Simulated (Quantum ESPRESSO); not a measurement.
# Bands by layer and vacuum level of trilayer T-ZrS2, part 4 of 5

Wanted: the bands by layer, the work function or ionisation potential, and valence spectra of trilayer T-ZrS2.

Quantum ESPRESSO 7.5; DFT, PBEsol, plane waves, ultrasoft GBRV pseudopotentials, scalar-relativistic (the session's first sound run).

So far, gap on the k-mesh (eV): step 2 (relaxing the atoms) 0.895; step 3 (self-consistent run) 0.864.

### 5. Bands by layer (continued)

Peaks of A(k,E) at the labelled points: for each region the eleven nearest the zero at most, each over 6 % of that point's highest, and the highest may be left out; weight and spread sum the levels within three half widths or 0.3 eV, so near peaks share levels. Peaks of the spectral function, the first 40 of 71 rows:

```
point  weight on  E (eV)  A (1/eV)  weight near the peak  rms spread of levels (eV)
    K      total   -3.68     11.77                     8                      0.129
    K      total   -2.02     10.63                     8                      0.145
    K      total    2.26     6.226                     3                      0.053
    K      total    3.06     8.455                     6                      0.132
    K        top   -3.46     2.791                 1.743                      0.152
    K        top      -2     2.516                 1.788                      0.141
    K        top    2.26     1.659                 0.781                      0.046
    K        top    3.06     2.469                 1.572                      0.117
    K     middle    -3.7     4.337                 2.337                      0.081
    K     middle   -3.18     1.299                 0.543                      0.137
    K     middle   -2.12      2.88                 2.007                      0.144
    K     middle   -1.86     2.492                 2.455                      0.252
    K     middle   -1.46     1.349                 1.253                      0.186
    K     middle    2.26     1.919                 0.979                      0.065
    K     middle     2.9     2.529                 1.819                      0.156
    K     middle     3.2     2.191                 1.819                      0.156
    Γ      total   -4.64     2.456                     1                          0
    Γ      total   -4.14     2.631                     1                          0
    Γ      total    -3.5     2.987                     1                          0
    Γ      total   -2.86      12.6                     6                      0.027
    Γ      total   -1.72     2.602                     1                          0
    Γ      total   -0.88     2.972                     1                          0
    Γ      total   -0.12      11.9                     7                      0.089
    Γ      total     1.5     12.75                     6                      0.022
    Γ      total    2.56     4.789                     3                      0.115
    Γ        top   -4.64     0.379                 0.135                          0
    Γ        top   -4.14     0.781                 0.321                          0
    Γ        top   -3.52     0.713                 0.243                          0
    Γ        top   -2.86     2.873                 1.349                      0.021
    Γ        top   -1.72     0.545                 0.207                          0
    Γ        top   -0.88     0.757                 0.283                          0
    Γ        top   -0.12     2.261                 1.228                      0.075
    Γ        top     1.5     3.353                 1.581                      0.019
    Γ        top    2.54     1.048                 0.602                      0.101
    Γ     middle   -4.64     0.897                 0.396                          0
    Γ     middle    -3.5      0.98                  0.34                          0
    Γ     middle   -2.88     4.054                 1.945                      0.029
    Γ     middle   -1.72     0.731                 0.281                          0
    Γ     middle   -0.24      3.32                 2.228                      0.107
    Γ     middle    -0.1     3.259                 2.228                      0.107
```

States with weight above 0.08 nearest the zero at K of the zone, within the window kept, -4.7 to 4.8 eV (levels that the program groups as degenerate share a row):

```
E (eV)  weight, total  weight, top  weight, middle
 -2.13           2.00         0.43            0.66
 -2.12           1.00         0.20            0.41
 -1.98           2.00         0.61            0.13
 -1.83           2.00         0.29            0.77
 -1.74           1.00         0.26            0.04
 -1.44           1.00         0.11            0.45
  2.19           1.00         0.18            0.52
  2.27           1.00         0.39            0.00
  2.32           1.00         0.21            0.46
  2.89           2.00         0.37            0.95
```

States with weight above 0.08 nearest the zero at Γ of the zone, within the window kept, -4.7 to 4.8 eV (levels that the program groups as degenerate share a row):

```
E (eV)  weight, total  weight, top  weight, middle
 -1.72           1.00         0.21            0.28
 -0.88           1.00         0.28            0.07
 -0.28           2.00         0.21            1.13
 -0.15           2.00         0.54            0.00
 -0.07           2.00         0.33            0.72
 -0.04           1.00         0.15            0.38
  1.48           2.00         0.33            1.16
  1.51           2.00         0.79            0.00
  1.53           2.00         0.47            0.82
  2.39           1.00         0.20            0.34
```

States with weight above 0.08 nearest the zero at M of the zone, within the window kept, -4.7 to 4.8 eV (levels that the program groups as degenerate share a row):

```
E (eV)  weight, total  weight, top  weight, middle
 -2.30           1.00         0.13            0.33
 -1.87           1.00         0.24            0.29
 -1.31           1.00         0.29            0.07
 -1.30           1.00         0.15            0.49
 -1.09           1.00         0.28            0.01
 -0.94           1.00         0.15            0.43
 -0.79           1.00         0.16            0.37
  0.86           1.00         0.19            0.43
  0.95           1.00         0.32            0.02
  0.99           1.00         0.15            0.42
```

### 6. With spin–orbit coupling: self-consistent run

This step: DFT, PBEsol, plane waves, norm-conserving PseudoDojo pseudopotentials, with spin-orbit coupling (Quantum ESPRESSO 7.5).

Spin–orbit coupling splits and shifts levels of heavy atoms, so the bands are solved again with spinors.

scf.in

```
&control
  calculation = 'scf'
  prefix = 'pes'
  outdir = './tmp'
  pseudo_dir = './pp'
  tprnfor = .true.
/
&system
  ibrav = 0
  nat = 9
  ntyp = 2
  ecutwfc = 66.0
  ecutrho = 264.0
  occupations = 'smearing'
  nbnd = 96
  smearing = 'fd'
  degauss = 0.00147
  noncolin = .true.
  lspinorb = .true.
/
&electrons
  conv_thr = 5.4e-08
  mixing_beta = 0.3
  electron_maxstep = 120
  mixing_mode = 'local-TF'
/
ATOMIC_SPECIES
S 32.0600 S.upf
Zr 91.2240 Zr.upf
CELL_PARAMETERS angstrom
 3.629999010 0.000000000 0.000000000
 -1.814999510 3.143669900 0.000000000
 0.000000000 0.000000000 29.615640980
ATOMIC_POSITIONS crystal
S 0.333333330 0.666666670 0.735893160
Zr 0.000000000 0.000000000 0.687253600
S 0.666666670 0.333333330 0.638602420
S 0.333333330 0.666666670 0.548648160
Zr 0.000000000 0.000000000 0.500000000
S 0.666666670 0.333333330 0.451351840
S 0.333333330 0.666666670 0.361397580
Zr 0.000000000 0.000000000 0.312746400
S 0.666666670 0.333333330 0.264106840
K_POINTS automatic
12 12 1 0 0 0
```

Started as:

```console
$ OMP_NUM_THREADS=1 mpirun -n 4 pw.x -nk 4 -in scf.in > scf.out
```

Log:

```text
[banner, memory and clock lines left out]
Program PWSCF v.7.5 starts

          URL

     Message from routine setup:
     using ibrav=0 with symmetry is DISCOURAGED, use correct ibrav instead

     G-vector sticks info

     bravais-lattice index     =            0
     lattice parameter (alat)  =       6.8597  a.u.
     unit-cell volume          =    2280.6633 (a.u.)^3
     number of atoms/cell      =            9
     number of atomic types    =            2
     number of electrons       =        72.00
     number of Kohn-Sham states=           96
     kinetic-energy cutoff     =      66.0000  Ry
     charge density cutoff     =     264.0000  Ry
     scf convergence threshold =      5.4E-08
     mixing beta               =       0.3000
     number of iterations used =            8  local-TF  mixing
     Exchange-correlation= PBESOL
                           (   1   4  10   8   0   0   0)
     Non magnetic calculation with spin-orbit

     celldm(1)=   6.859704  celldm(2)=   0.000000  celldm(3)=   0.000000
     celldm(4)=   0.000000  celldm(5)=   0.000000  celldm(6)=   0.000000

     crystal axes: (cart. coord. in units of alat)
               a(1) = (   1.000000   0.000000   0.000000 )
               a(2) = (  -0.500000   0.866025   0.000000 )
               a(3) = (   0.000000   0.000000   8.158581 )

     reciprocal axes: (cart. coord. in units 2 pi/alat)
               b(1) = (  1.000000  0.577351 -0.000000 )
               b(2) = (  0.000000  1.154701  0.000000 )
               b(3) = (  0.000000 -0.000000  0.122570 )

     PseudoPot. # 1 for S  read from file:
     ./pp/S.upf
     Pseudo is Norm-conserving + core correction, Zval =  6.0
     Generated using ONCVPSP code by D. R. Hamann
     Using radial grid of 1146 points, 10 beta functions with:
                l(1) =   0
                l(2) =   0
                l(3) =   1
                l(4) =   1
                l(5) =   1
                l(6) =   1
                l(7) =   2
                l(8) =   2
                l(9) =   2
               l(10) =   2

     PseudoPot. # 2 for Zr read from file:
     ./pp/Zr.upf
     Pseudo is Norm-conserving + core correction, Zval = 12.0
     Generated using ONCVPSP code by D. R. Hamann
     Using radial grid of 1604 points, 10 beta functions with:
                l(1) =   0
                l(2) =   0
                l(3) =   1
                l(4) =   1
                l(5) =   1
                l(6) =   1
                l(7) =   2
                l(8) =   2
                l(9) =   2
               l(10) =   2

     atomic species   valence    mass     pseudopotential
     S                 6.00    32.06000     S ( 1.00)
     Zr               12.00    91.22400     Zr( 1.00)

     12 Sym. Ops., with inversion, found

   Cartesian axes

     site n.     atom                  positions (alat units)
         1        S      tau(   1) = (  -0.0000000   0.5773500   6.0038440  )
         2        Zr     tau(   2) = (   0.0000000   0.0000000   5.6070142  )
         3        S      tau(   3) = (   0.5000000   0.2886750   5.2100896  )
         4        S      tau(   4) = (  -0.0000000   0.5773500   4.4761905  )
         5        Zr     tau(   5) = (   0.0000000   0.0000000   4.0792905  )
         6        S      tau(   6) = (   0.5000000   0.2886750   3.6823905  )
         7        S      tau(   7) = (  -0.0000000   0.5773500   2.9484914  )
         8        Zr     tau(   8) = (   0.0000000   0.0000000   2.5515668  )
         9        S      tau(   9) = (   0.5000000   0.2886750   2.1547370  )

     number of k points=    19  Fermi-Dirac smearing, width (Ry)=  0.0015
                       cart. coord. in units 2pi/alat
        k(    1) = (   0.0000000   0.0000000   0.0000000), wk =   0.0069444
        k(    2) = (   0.0000000   0.0962251   0.0000000), wk =   0.0416667
        k(    3) = (   0.0000000   0.1924502   0.0000000), wk =   0.0416667
        k(    4) = (   0.0000000   0.2886753   0.0000000), wk =   0.0416667
        k(    5) = (   0.0000000   0.3849004   0.0000000), wk =   0.0416667
        k(    6) = (   0.0000000   0.4811254   0.0000000), wk =   0.0416667
        k(    7) = (   0.0000000  -0.5773505   0.0000000), wk =   0.0208333
        k(    8) = (   0.0833333   0.1443376   0.0000000), wk =   0.0416667
        k(    9) = (   0.0833333   0.2405627   0.0000000), wk =   0.0833333
        k(   10) = (   0.0833333   0.3367878   0.0000000), wk =   0.0833333
        k(   11) = (   0.0833333   0.4330129   0.0000000), wk =   0.0833333
        k(   12) = (   0.0833333   0.5292380   0.0000000), wk =   0.0833333
        k(   13) = (   0.1666667   0.2886753   0.0000000), wk =   0.0416667
        k(   14) = (   0.1666667   0.3849004   0.0000000), wk =   0.0833333
        k(   15) = (   0.1666667   0.4811254   0.0000000), wk =   0.0833333
        k(   16) = (   0.1666667   0.5773505   0.0000000), wk =   0.0416667
        k(   17) = (   0.2500000   0.4330129   0.0000000), wk =   0.0416667
        k(   18) = (   0.2500000   0.5292380   0.0000000), wk =   0.0833333
        k(   19) = (   0.3333333   0.5773505   0.0000000), wk =   0.0138889

     Dense  grid:   165103 G-vectors     FFT dimensions: (  36,  36, 300)

     Initial potential from superposition of free atoms

     starting charge      71.9933, renormalised to      72.0000

     negative rho (up, down):  3.283E-05 0.000E+00
     Starting wfcs are  108 randomized atomic wfcs

     per-process dynamical memory:   636.6 Mb

     Self-consistent Calculation

     iteration #  1     ecut=    66.00 Ry     beta= 0.30
     Davidson diagonalization with overlap
     ethr =  1.00E-02,  avg # of iterations =  3.7

     Threshold (ethr) on eigenvalues was too large:
     Diagonalizing with lowered threshold

     Davidson diagonalization with overlap
     ethr =  6.90E-04,  avg # of iterations =  2.0

     total energy              =    -436.88061083 Ry
     estimated scf accuracy    <       0.50858693 Ry

     iteration #  2     ecut=    66.00 Ry     beta= 0.30
     Davidson diagonalization with overlap
     ethr =  7.06E-04,  avg # of iterations =  1.0

     negative rho (up, down):  1.033E-06 0.000E+00

     total energy              =    -436.75934958 Ry
     estimated scf accuracy    <       0.28640648 Ry

     iteration #  3     ecut=    66.00 Ry     beta= 0.30
     Davidson diagonalization with overlap
     ethr =  3.98E-04,  avg # of iterations =  2.4

     total energy              =    -436.80922390 Ry
     estimated scf accuracy    <       0.02527117 Ry

     iteration #  4     ecut=    66.00 Ry     beta= 0.30
[...]
estimated scf accuracy    <       0.00011139 Ry

     iteration # 13     ecut=    66.00 Ry     beta= 0.30
     Davidson diagonalization with overlap
     ethr =  1.55E-07,  avg # of iterations =  2.1

     negative rho (up, down):  1.485E-03 0.000E+00

     total energy              =    -436.81004976 Ry
     estimated scf accuracy    <       0.00002995 Ry

     iteration # 14     ecut=    66.00 Ry     beta= 0.30
     Davidson diagonalization with overlap
     ethr =  4.16E-08,  avg # of iterations =  2.6

     negative rho (up, down):  1.020E-03 0.000E+00

     total energy              =    -436.81001284 Ry
     estimated scf accuracy    <       0.00007712 Ry

     iteration # 15     ecut=    66.00 Ry     beta= 0.30
     Davidson diagonalization with overlap
     ethr =  4.16E-08,  avg # of iterations =  3.1

     negative rho (up, down):  7.093E-04 0.000E+00

     total energy              =    -436.81002719 Ry
     estimated scf accuracy    <       0.00001152 Ry

     iteration # 16     ecut=    66.00 Ry     beta= 0.30
     Davidson diagonalization with overlap
     ethr =  1.60E-08,  avg # of iterations =  2.0

     negative rho (up, down):  6.070E-04 0.000E+00

     total energy              =    -436.81002453 Ry
     estimated scf accuracy    <       0.00001713 Ry

     iteration # 17     ecut=    66.00 Ry     beta= 0.30
     Davidson diagonalization with overlap
     ethr =  1.60E-08,  avg # of iterations =  1.1

     negative rho (up, down):  2.824E-04 0.000E+00

     total energy              =    -436.81001629 Ry
     estimated scf accuracy    <       0.00000727 Ry

     iteration # 18     ecut=    66.00 Ry     beta= 0.30
     Davidson diagonalization with overlap
     ethr =  1.01E-08,  avg # of iterations =  4.1

     negative rho (up, down):  1.130E-04 0.000E+00

     total energy              =    -436.81001217 Ry
     estimated scf accuracy    <       0.00002211 Ry

     iteration # 19     ecut=    66.00 Ry     beta= 0.30
     Davidson diagonalization with overlap
     ethr =  1.01E-08,  avg # of iterations =  3.2

     negative rho (up, down):  4.369E-05 0.000E+00

     total energy              =    -436.81001706 Ry
     estimated scf accuracy    <       0.00000148 Ry

     iteration # 20     ecut=    66.00 Ry     beta= 0.30
     Davidson diagonalization with overlap
     ethr =  2.05E-09,  avg # of iterations =  2.4

     negative rho (up, down):  4.448E-06 0.000E+00

     total energy              =    -436.81001762 Ry
     estimated scf accuracy    <       0.00000011 Ry

     iteration # 21     ecut=    66.00 Ry     beta= 0.30
     Davidson diagonalization with overlap
     ethr =  1.55E-10,  avg # of iterations =  3.9

     negative rho (up, down):  1.401E-05 0.000E+00

     total energy              =    -436.81001760 Ry
     estimated scf accuracy    <       0.00000038 Ry

     iteration # 22     ecut=    66.00 Ry     beta= 0.30
     Davidson diagonalization with overlap
     ethr =  1.55E-10,  avg # of iterations =  3.1

     End of self-consistent calculation

          k = 0.0000 0.0000 0.0000 ( 20599 PWs)   bands (ev):

   -46.9806 -46.9806 -46.9806 -46.9806 -46.9748 -46.9748 -26.2116 -26.2116
   -26.2115 -26.2115 -26.2075 -26.2075 -24.5015 -24.5015 -24.5015 -24.5015
   -24.4980 -24.4980 -24.3803 -24.3803 -24.3803 -24.3803 -24.3765 -24.3765
   -11.1334 -11.1334 -10.9508 -10.9508 -10.7626 -10.7626  -9.9355  -9.9355
    -9.6492  -9.6492  -9.4352  -9.4352  -2.8688  -2.8688  -2.3606  -2.3606
    -1.7398  -1.7398  -1.1296  -1.1296  -1.1142  -1.1142  -1.0860  -1.0860
    -1.0712  -1.0712  -1.0655  -1.0655  -1.0512  -1.0512   0.0575   0.0575
     0.9002   0.9002   1.4674   1.4674   1.5512   1.5512   1.5900   1.5900
     1.6386   1.6386   1.6736   1.6736   1.7536   1.7536   1.7700   1.7700
     3.2546   3.2546   3.2572   3.2572   3.2856   3.2856   3.2897   3.2897
     3.3062   3.3062   3.3121   3.3121   4.1665   4.1665   4.3314   4.3314
     4.4438   4.4438   6.6984   6.6986   6.6990   6.6991   6.9649   6.9678

          k = 0.0000 0.0962 0.0000 ( 20629 PWs)   bands (ev):

   -46.9791 -46.9791 -46.9791 -46.9791 -46.9733 -46.9733 -26.2169 -26.2169
   -26.2168 -26.2168 -26.2128 -26.2128 -24.5037 -24.5037 -24.5036 -24.5036
   -24.5002 -24.5002 -24.3938 -24.3938 -24.3938 -24.3938 -24.3901 -24.3901
   -11.0563 -11.0563 -10.8762 -10.8762 -10.6877 -10.6877  -9.9348  -9.9348
[...]
k = 0.0000 0.1925 0.0000 ( 20611 PWs)   bands (ev):

[...]
k = 0.0000 0.2887 0.0000 ( 20617 PWs)   bands (ev):

[...]
k = 0.0000 0.3849 0.0000 ( 20632 PWs)   bands (ev):

[...]
k = 0.0000 0.4811 0.0000 ( 20676 PWs)   bands (ev):

[...]
k = 0.0000-0.5774 0.0000 ( 20656 PWs)   bands (ev):

[...]
k = 0.0833 0.1443 0.0000 ( 20585 PWs)   bands (ev):

[...]
k = 0.0833 0.2406 0.0000 ( 20587 PWs)   bands (ev):

[...]
k = 0.0833 0.3368 0.0000 ( 20631 PWs)   bands (ev):

[...]
k = 0.0833 0.4330 0.0000 ( 20666 PWs)   bands (ev):

[...]
k = 0.0833 0.5292 0.0000 ( 20671 PWs)   bands (ev):

[...]
k = 0.1667 0.2887 0.0000 ( 20627 PWs)   bands (ev):

[...]
k = 0.1667 0.3849 0.0000 ( 20680 PWs)   bands (ev):

[...]
k = 0.1667 0.4811 0.0000 ( 20680 PWs)   bands (ev):

[...]
k = 0.1667 0.5774 0.0000 ( 20685 PWs)   bands (ev):

[...]
k = 0.2500 0.4330 0.0000 ( 20717 PWs)   bands (ev):

[...]
k = 0.2500 0.5292 0.0000 ( 20701 PWs)   bands (ev):

[...]
k = 0.3333 0.5774 0.0000 ( 20721 PWs)   bands (ev):

[...]
-9.6342  -9.6342  -9.6025  -9.6025  -2.0051  -2.0051  -1.9719  -1.9719
    -1.8993  -1.8993  -1.8823  -1.8823  -1.8821  -1.8821  -1.7004  -1.7004
    -1.6795  -1.6795  -1.6446  -1.6446  -1.3836  -1.3836  -0.3657  -0.3657
    -0.3436  -0.3436  -0.3381  -0.3381  -0.2065  -0.2065  -0.2011  -0.2011
    -0.0564  -0.0564  -0.0502  -0.0502   0.0435   0.0435   0.3411   0.3411
     3.9738   3.9738   4.0448   4.0448   4.1024   4.1024   4.6410   4.6410
     4.7050   4.7050   4.8039   4.8039   4.8696   4.8696   4.9602   4.9602
     5.0299   5.0299   6.9020   6.9023   6.9282   6.9283   7.1726   7.1739

     the Fermi energy is     2.2230 ev

!    total energy              =    -436.81001763 Ry
     estimated scf accuracy    <          1.6E-09 Ry
     smearing contrib. (-TS)   =      -0.00000000 Ry
     internal energy E=F+TS    =    -436.81001763 Ry

     The total energy is F=E-TS. E is the sum of the following terms:
     one-electron contribution =   -3190.88623132 Ry
     hartree contribution      =    1606.30983888 Ry
     xc contribution           =     -97.64743058 Ry
     ewald contribution        =    1245.41380538 Ry

     convergence has been achieved in  22 iterations

     Forces acting on atoms (cartesian axes, Ry/au):

     atom    1 type  1   force =     0.00000000    0.00000000    0.00462667
     atom    2 type  2   force =     0.00000000    0.00000000    0.00317062
     atom    3 type  1   force =     0.00000000    0.00000000   -0.00120474
     atom    4 type  1   force =     0.00000000   -0.00000000    0.00127458
     atom    5 type  2   force =    -0.00000000    0.00000000    0.00000000
     atom    6 type  1   force =     0.00000000    0.00000000   -0.00127458
     atom    7 type  1   force =     0.00000000    0.00000000    0.00120474
     atom    8 type  2   force =     0.00000000    0.00000000   -0.00317062
     atom    9 type  1   force =     0.00000000   -0.00000000   -0.00462667

     Total force =     0.008311     Total SCF correction =     0.000041

     XML data file, charge density, pseudopotentials, collected wavefunctions

                                        0.00s GPU  (     471 calls)
```

Elapsed: 12 min, on 4 MPI ranks of Intel Xeon Platinum 8488C (Sapphire Rapids), shared host; 50 min of CPU time.

Numbers from this step:

```yaml
free_energy: -5943.1031 eV
fermi_energy: 2.223 eV
gap_on_the_k_mesh: 0.8525 eV
```

[end of part 4 of 5]

[Logs are printed without paths, hosts, clocks, repeated set-up lines and the standing remarks that a program may print on its own settings, such as how far it seeks lower states.]

[Hosts, paths, dates, database ids (printed as entryN), source tags and the programs' standing remarks are cut or masked in the printed files.]

[Maps of the electrostatic potential energy from the unnamed code leave out the sawtooth potential of an applied field or a dipole correction, so their vacuum need not be flat; work functions include it.]
